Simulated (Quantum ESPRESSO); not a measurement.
# TePb (Fm-3m): converging a phonon run

Which settings are enough for the phonons of TePb (Fm-3m)?

Main program and level: Quantum ESPRESSO 7.5; DFT LDA, scalar-relativistic, plane waves, GBRV ultrasoft pseudopotentials.

**Measured values to reproduce.**

“Correlated local dipoles in PbTe” (2017, arxiv:1709.02863) reports for PbTe, rocksalt, by single-crystal x-ray diffraction (melt-grown single-crystal fragment, about 42 um across, 125 K): lattice constant a (cubic lattice constant a at 125 K) 6.4397 ± 0.0001 Å.

“Lattice Properties of PbX (X = S, Se, Te): Experimental Studies and ab initio Calculations Including Spin-Orbit Effects” (2008, arxiv:0808.3152) quotes from earlier work for PbTe, rock salt (bulk crystal, 300 K): infrared mode (TO at Gamma) 32 cm⁻¹ [soft, strongly temperature-dependent mode (18 cm-1 at 5 K); room-temperature value not …].

### 1. The starting structure

The structure is cubic, space group Fm-3m (No. 225). The conventional cell has a = 6.462 Å, b = 6.462 Å, c = 6.462 Å, α = 90.00°, β = 90.00°, γ = 90.00°. Nearest to Te lie 6 Pb at 3.23 Å. Pb has 6 Te at 3.23 Å nearest. Farther neighbours and most contacts between anions are not listed.

Structure file:

```
Te Pb
1.0
    -3.23100    0.00000    3.23100
     0.00000    3.23100    3.23100
    -3.23100    3.23100    0.00000
Te Pb
1 1
Direct
  0.50000 0.50000 0.50000
  0.00000 0.00000 0.00000
```

### 2. A first look

A cheap run with smearing and empty bands tells whether the crystal has a gap, which decides between fixed occupations and smearing later on.

File probe.in:

```
&control
   calculation = 'scf'
   prefix = 'x'
   outdir = './tmp'
   pseudo_dir = './pseudo'
   tprnfor = .true.
   tstress = .true.
   verbosity = 'high'
/
&system
   ibrav = 2
   celldm(1) = 12.21141022
   nat = 2
   ntyp = 2
   ecutwfc = 40.0
   ecutrho = 240.0
   occupations = 'smearing'
   smearing = 'gaussian'
   degauss = 0.01
/
&electrons
   conv_thr = 1.0d-07
   mixing_beta = 0.7
   electron_maxstep = 100
/
ATOMIC_SPECIES
 Te    127.6000  Te.upf
 Pb    207.2000  Pb.upf
ATOMIC_POSITIONS crystal
 Te     0.500000000   0.500000000   0.500000000
 Pb     0.000000000   0.000000000   0.000000000
K_POINTS automatic
 6 6 6 0 0 0
```

Launch:

```console
OMP_NUM_THREADS=1 mpirun -n 4 pw.x -nk 4 -in probe.in > probe.out
```

The program printed:

```text
[banners, grids, parts of the stress and lines that vanish by symmetry left out]
Program PWSCF v.7.5
     bravais-lattice index     =            2
     lattice parameter (alat)  =      12.2114  a.u.
[...]
kinetic-energy cutoff     =      40.0000  Ry
     charge density cutoff     =     240.0000  Ry
     scf convergence threshold =      1.0E-07
[...]
Exchange-correlation= SLA  PZ   NOGX NOGC
                           (   1   1   0   0   0   0   0)
[...]
48 Sym. Ops., with inversion, found
[...]
(     0          1          0      )
                  (     0          0          1      )
[...]
(  0.0000000  1.0000000  0.0000000 )
                  (  0.0000000  0.0000000  1.0000000 )
[...]
(     1          0         -1      )
                  (     0          0         -1      )
[...]
(     0          1         -1      )
                  (     0          1          0      )
[...]
( -1.0000000  0.0000000  0.0000000 )
                  (  0.0000000  1.0000000  0.0000000 )
[...]
number of k points=    16  Gaussian smearing, width (Ry)=  0.0100
[...]
c_bands:  1 eigenvalues not converged
[...]
End of self-consistent calculation
[...]
the Fermi energy is     7.4217 ev
!    total energy              =    -190.62287042 Ry
[...]
convergence has been achieved in   7 iterations
[...]
atom    1 type  1   force =    -0.00000000   -0.00000000   -0.00000000
     atom    2 type  2   force =     0.00000000    0.00000000   -0.00000000
[...]
Total force =     0.000000     Total SCF correction =     0.000000
[...]
total   stress  (Ry/bohr**3)                   (kbar)     P=      -18.32
[...]
XML data file, charge density, pseudopotentials, collected wavefunctions

   JOB DONE.
```

Elapsed: 3.5 s, on 4 MPI ranks of Arm Neoverse V1, shared host.

This step gave:

```
volume per atom   : 33.73 Å³
pressure          : -1.832 GPa
gap on the k-mesh : 0.6235 eV
```

A gap of 0.62 eV opens on this mesh, so the crystal is taken as an insulator; the start stands at -1.8 GPa.

### 3. Relaxing the cell and atoms

The relaxation runs at a cutoff a fifth above that of the response, since stress converges more slowly with the basis than frequencies do. Forces and stress are brought to rest with tight thresholds.

File relax.in:

```
&control
   calculation = 'vc-relax'
   prefix = 'x'
   outdir = './tmp'
   pseudo_dir = './pseudo'
   tprnfor = .true.
   tstress = .true.
   forc_conv_thr = 2.0d-05
   etot_conv_thr = 1.0d-07
   nstep = 40
/
&system
   ibrav = 2
   celldm(1) = 12.21141022
   nat = 2
   ntyp = 2
   ecutwfc = 48
   ecutrho = 288.0
   occupations = 'fixed'
   nbnd = 12
/
&electrons
   conv_thr = 1.0d-11
   mixing_beta = 0.7
   electron_maxstep = 100
/
&ions
/
&cell
   press_conv_thr = 0.2
/
ATOMIC_SPECIES
 Te    127.6000  Te.upf
 Pb    207.2000  Pb.upf
ATOMIC_POSITIONS crystal
 Te     0.500000000   0.500000000   0.500000000
 Pb     0.000000000   0.000000000   0.000000000
K_POINTS automatic
 8 8 8 0 0 0
```

Launch:

```console
OMP_NUM_THREADS=1 mpirun -n 4 pw.x -nk 4 -in relax.in > relax.out
```

The program printed:

```text
[banners, grids, parts of the stress and lines that vanish by symmetry left out]
[banner, memory and clock lines left out]
Program PWSCF v.7.5

[...]
kinetic-energy cutoff     =      48.0000  Ry
     charge density cutoff     =     288.0000  Ry
     scf convergence threshold =      1.0E-11
[...]
energy convergence thresh.=      1.0E-07
     force convergence thresh. =      2.0E-05
     press convergence thresh. =      2.0E-01
     Exchange-correlation= SLA  PZ   NOGX NOGC
                           (   1   1   0   0   0   0   0)
[...]
48 Sym. Ops., with inversion, found
[...]
number of k points=    29
[...]
c_bands:  4 eigenvalues not converged
     c_bands:  3 eigenvalues not converged
     c_bands:  1 eigenvalues not converged
[...]
End of self-consistent calculation
[...]
highest occupied, lowest unoccupied level (ev):     7.1103    7.7339
!    total energy              =    -190.62309564 Ry
[...]
convergence has been achieved in  12 iterations
[...]
atom    1 type  1   force =    -0.00000000    0.00000000    0.00000000
     atom    2 type  2   force =     0.00000000    0.00000000    0.00000000
     Total force =     0.000000     Total SCF correction =     0.000000
[...]
total   stress  (Ry/bohr**3)                   (kbar)     P=      -18.72
[...]
number of bfgs steps    =   0
[...]
CELL_PARAMETERS (alat= 12.21141022)
[...]
ATOMIC_POSITIONS (crystal)
Te               0.5000000000        0.5000000000        0.5000000000
Pb               0.0000000000        0.0000000000        0.0000000000
[...]
New effective cutoffs (rho, wfc):  288.55   48.30
[...]
End of self-consistent calculation
[...]
highest occupied, lowest unoccupied level (ev):     7.2544    7.8574
!    total energy              =    -190.62358280 Ry
[...]
convergence has been achieved in   9 iterations
[...]
atom    1 type  1   force =     0.00000000   -0.00000000    0.00000000
     atom    2 type  2   force =    -0.00000000    0.00000000   -0.00000000
     Total force =     0.000000     Total SCF correction =     0.000000
[...]
total   stress  (Ry/bohr**3)                   (kbar)     P=      -14.74
[...]
number of bfgs steps    =   1
[...]
CELL_PARAMETERS (alat= 12.21141022)
[...]
ATOMIC_POSITIONS (crystal)
Te               0.5000000000        0.5000000000        0.5000000000
Pb              -0.0000000000       -0.0000000000        0.0000000000
[...]
New effective cutoffs (rho, wfc):  291.34   48.77
[...]
End of self-consistent calculation
[...]
highest occupied, lowest unoccupied level (ev):     7.4746    8.0455
!    total energy              =    -190.62408882 Ry
[...]
convergence has been achieved in  11 iterations
[...]
atom    1 type  1   force =    -0.00000000   -0.00000000    0.00000000
     atom    2 type  2   force =     0.00000000    0.00000000   -0.00000000
     Total force =     0.000000     Total SCF correction =     0.000000
[...]
total   stress  (Ry/bohr**3)                   (kbar)     P=       -8.37
[...]
number of bfgs steps    =   2
[...]
CELL_PARAMETERS (alat= 12.21141022)
[...]
ATOMIC_POSITIONS (crystal)
[...]
New effective cutoffs (rho, wfc):  294.98   49.38
[...]
End of self-consistent calculation
[...]
highest occupied, lowest unoccupied level (ev):     7.7658    8.2928
!    total energy              =    -190.62430275 Ry
[...]
convergence has been achieved in  14 iterations
[...]
atom    1 type  1   force =     0.00000000    0.00000000   -0.00000000
     atom    2 type  2   force =    -0.00000000    0.00000000   -0.00000000
     Total force =     0.000000     Total SCF correction =     0.000000
[...]
total   stress  (Ry/bohr**3)                   (kbar)     P=        0.52
[...]
number of bfgs steps    =   3
[...]
CELL_PARAMETERS (alat= 12.21141022)
[...]
ATOMIC_POSITIONS (crystal)
[...]
New effective cutoffs (rho, wfc):  294.77   49.34
[...]
End of self-consistent calculation
[...]
highest occupied, lowest unoccupied level (ev):     7.7487    8.2784
!    total energy              =    -190.62430356 Ry
[...]
convergence has been achieved in  11 iterations
[...]
atom    1 type  1   force =     0.00000000   -0.00000000    0.00000000
     atom    2 type  2   force =    -0.00000000   -0.00000000   -0.00000000
     Total force =     0.000000     Total SCF correction =     0.000000
[...]
total   stress  (Ry/bohr**3)                   (kbar)     P=       -0.02
[...]
number of bfgs steps    =   4
[...]
small trust_radius: resetting bfgs history
[...]
CELL_PARAMETERS (alat= 12.21141022)
[...]
ATOMIC_POSITIONS (crystal)
[...]
New effective cutoffs (rho, wfc):  294.77   49.34
[...]
End of self-consistent calculation
[...]
highest occupied, lowest unoccupied level (ev):     7.7488    8.2785
!    total energy              =    -190.62430356 Ry
[...]
convergence has been achieved in   3 iterations
[...]
atom    1 type  1   force =    -0.00000000   -0.00000000    0.00000000
     atom    2 type  2   force =     0.00000000    0.00000000   -0.00000000
     Total force =     0.000000     Total SCF correction =     0.000000
[...]
total   stress  (Ry/bohr**3)                   (kbar)     P=       -0.01
[...]
bfgs converged in   6 scf cycles and   5 bfgs steps
[...]
End of BFGS Geometry Optimization
     Final enthalpy           =    -190.6243035580 Ry
     File ./tmp/x.bfgs deleted, as requested
[...]
CELL_PARAMETERS (alat= 12.21141022)
[...]
ATOMIC_POSITIONS (crystal)
Te               0.5000000000        0.5000000000        0.5000000000
Pb              -0.0000000000       -0.0000000000        0.0000000000
[...]
Final scf calculation at the relaxed structure.
[...]
kinetic-energy cutoff     =      48.0000  Ry
     charge density cutoff     =     288.0000  Ry
     scf convergence threshold =      1.0E-13
[...]
press convergence thresh. =      2.0E-01
     Exchange-correlation= SLA  PZ   NOGX NOGC
                           (   1   1   0   0   0   0   0)
[...]
48 Sym. Ops., with inversion, found
[...]
number of k points=    29
[...]
c_bands:  1 eigenvalues not converged
     c_bands:  1 eigenvalues not converged
[...]
End of self-consistent calculation
[...]
highest occupied, lowest unoccupied level (ev):     7.7488    8.2785
!    total energy              =    -190.62425948 Ry
[...]
convergence has been achieved in  13 iterations
[...]
atom    1 type  1   force =     0.00000000   -0.00000000    0.00000000
     atom    2 type  2   force =    -0.00000000    0.00000000   -0.00000000
     Total force =     0.000000     Total SCF correction =     0.000000
[...]
total   stress  (Ry/bohr**3)                   (kbar)     P=       -0.09
[...]
XML data file, charge density, pseudopotentials, collected wavefunctions
```

Run time: 51 s. Hardware: 4 MPI ranks.

Relaxation path:

| step | energy less that of the first step (eV) | largest force (eV/Å) | pressure (GPa) | volume (Å³) |
| --- | --- | --- | --- | --- |
| 1 | 0.0000 | 0.0000 | -1.87 | 67.46 |
| 2 | -0.0066 | 0.0000 | -1.47 | 66.82 |
| 3 | -0.0135 | 0.0000 | -0.84 | 65.86 |
| 4 | -0.0164 | 0.0000 | 0.05 | 64.65 |
| 5 | -0.0164 | 0.0000 | 0.00 | 64.72 |
| 6 | -0.0164 | 0.0000 | 0.00 | 64.72 |
| 7 | -0.0158 | 0.0000 | -0.01 | 64.72 |

| conventional cell, symmetrised | before | after | change |
| --- | --- | --- | --- |
| a (Å) | 6.462 | 6.373 | -1.4 % |
| b (Å) | 6.462 | 6.373 | -1.4 % |
| c (Å) | 6.462 | 6.373 | -1.4 % |
| volume (Å³/atom) | 33.73 | 32.36 | -4.1 % |

Final coordinates:

```
Te Pb
1.0
    -3.18659    0.00000    3.18659
     0.00000    3.18659    3.18659
    -3.18659    3.18659    0.00000
Te Pb
1 1
Direct
  0.50000 0.50000 0.50000
  0.00000 0.00000 0.00000
```

The last row of the table of steps is pw.x's closing run on a basis chosen anew for the final cell, so its energy can jump.

This step gave:

* volume per atom: 32.36 Å³
* pressure: -0.009 GPa
* gap on the k-mesh: 0.5297 eV

The volume changes by -4.1 % from the cell with which this run began.

### 4. Self-consistent run for the response

The response is built on this ground state, so it is converged far tighter than an energy would need. With a gap, occupations are fixed, which also allows the response to an electric field.

File scf.in:

```
&control
   calculation = 'scf'
   prefix = 'x'
   outdir = './tmp'
   pseudo_dir = './pseudo'
   tprnfor = .true.
   tstress = .true.
/
&system
   ibrav = 2
   celldm(1) = 12.04355227
   nat = 2
   ntyp = 2
   ecutwfc = 40.0
   ecutrho = 240.0
   occupations = 'fixed'
   nbnd = 12
/
&electrons
   conv_thr = 1.0d-12
   mixing_beta = 0.7
   electron_maxstep = 100
/
ATOMIC_SPECIES
 Te    127.6000  Te.upf
 Pb    207.2000  Pb.upf
ATOMIC_POSITIONS crystal
 Te     0.500000000   0.500000000   0.500000000
 Pb     0.000000000   0.000000000   0.000000000
K_POINTS automatic
 8 8 8 0 0 0
```

Launch:

```console
OMP_NUM_THREADS=1 mpirun -n 4 pw.x -nk 4 -in scf.in > scf.out
```

The program printed:

```text
[banners, grids, parts of the stress and lines that vanish by symmetry left out]
[banner, memory and clock lines left out]
Program PWSCF v.7.5

[...]
kinetic-energy cutoff     =      40.0000  Ry
     charge density cutoff     =     240.0000  Ry
     scf convergence threshold =      1.0E-12
[...]
Exchange-correlation= SLA  PZ   NOGX NOGC
                           (   1   1   0   0   0   0   0)
[...]
48 Sym. Ops., with inversion, found
[...]
number of k points=    29
[...]
c_bands:  3 eigenvalues not converged
     c_bands:  4 eigenvalues not converged
     c_bands:  2 eigenvalues not converged
     c_bands:  4 eigenvalues not converged
     c_bands:  2 eigenvalues not converged
[...]
End of self-consistent calculation
[...]
highest occupied, lowest unoccupied level (ev):     7.7488    8.2784
!    total energy              =    -190.62395535 Ry
[...]
convergence has been achieved in  13 iterations
[...]
atom    1 type  1   force =    -0.00000000    0.00000000   -0.00000000
     atom    2 type  2   force =     0.00000000    0.00000000    0.00000000
     Total force =     0.000000     Total SCF correction =     0.000000
[...]
total   stress  (Ry/bohr**3)                   (kbar)     P=        0.20
[...]
XML data file, charge density, pseudopotentials, collected wavefunctions
```

Elapsed: 9.5 s, on 4 MPI ranks; 38 s of CPU time.

Numbers from this step:

```yaml
pressure: 0.02 GPa
gap_on_the_k_mesh: 0.5296 eV
```

The cell stands at 0.02 GPa, close enough for phonons.

(Part 1 of 4 ends here.)

[Host names and launcher messages were left out of these logs when they were recorded.]

[Logs are printed without paths, hosts, clocks, repeated set-up lines and the standing remarks that a program may print on its own settings, such as how far it seeks lower states.]

[Hosts, paths, dates, database ids (printed as entryN), source tags and the programs' standing remarks are cut or masked in the printed files.]
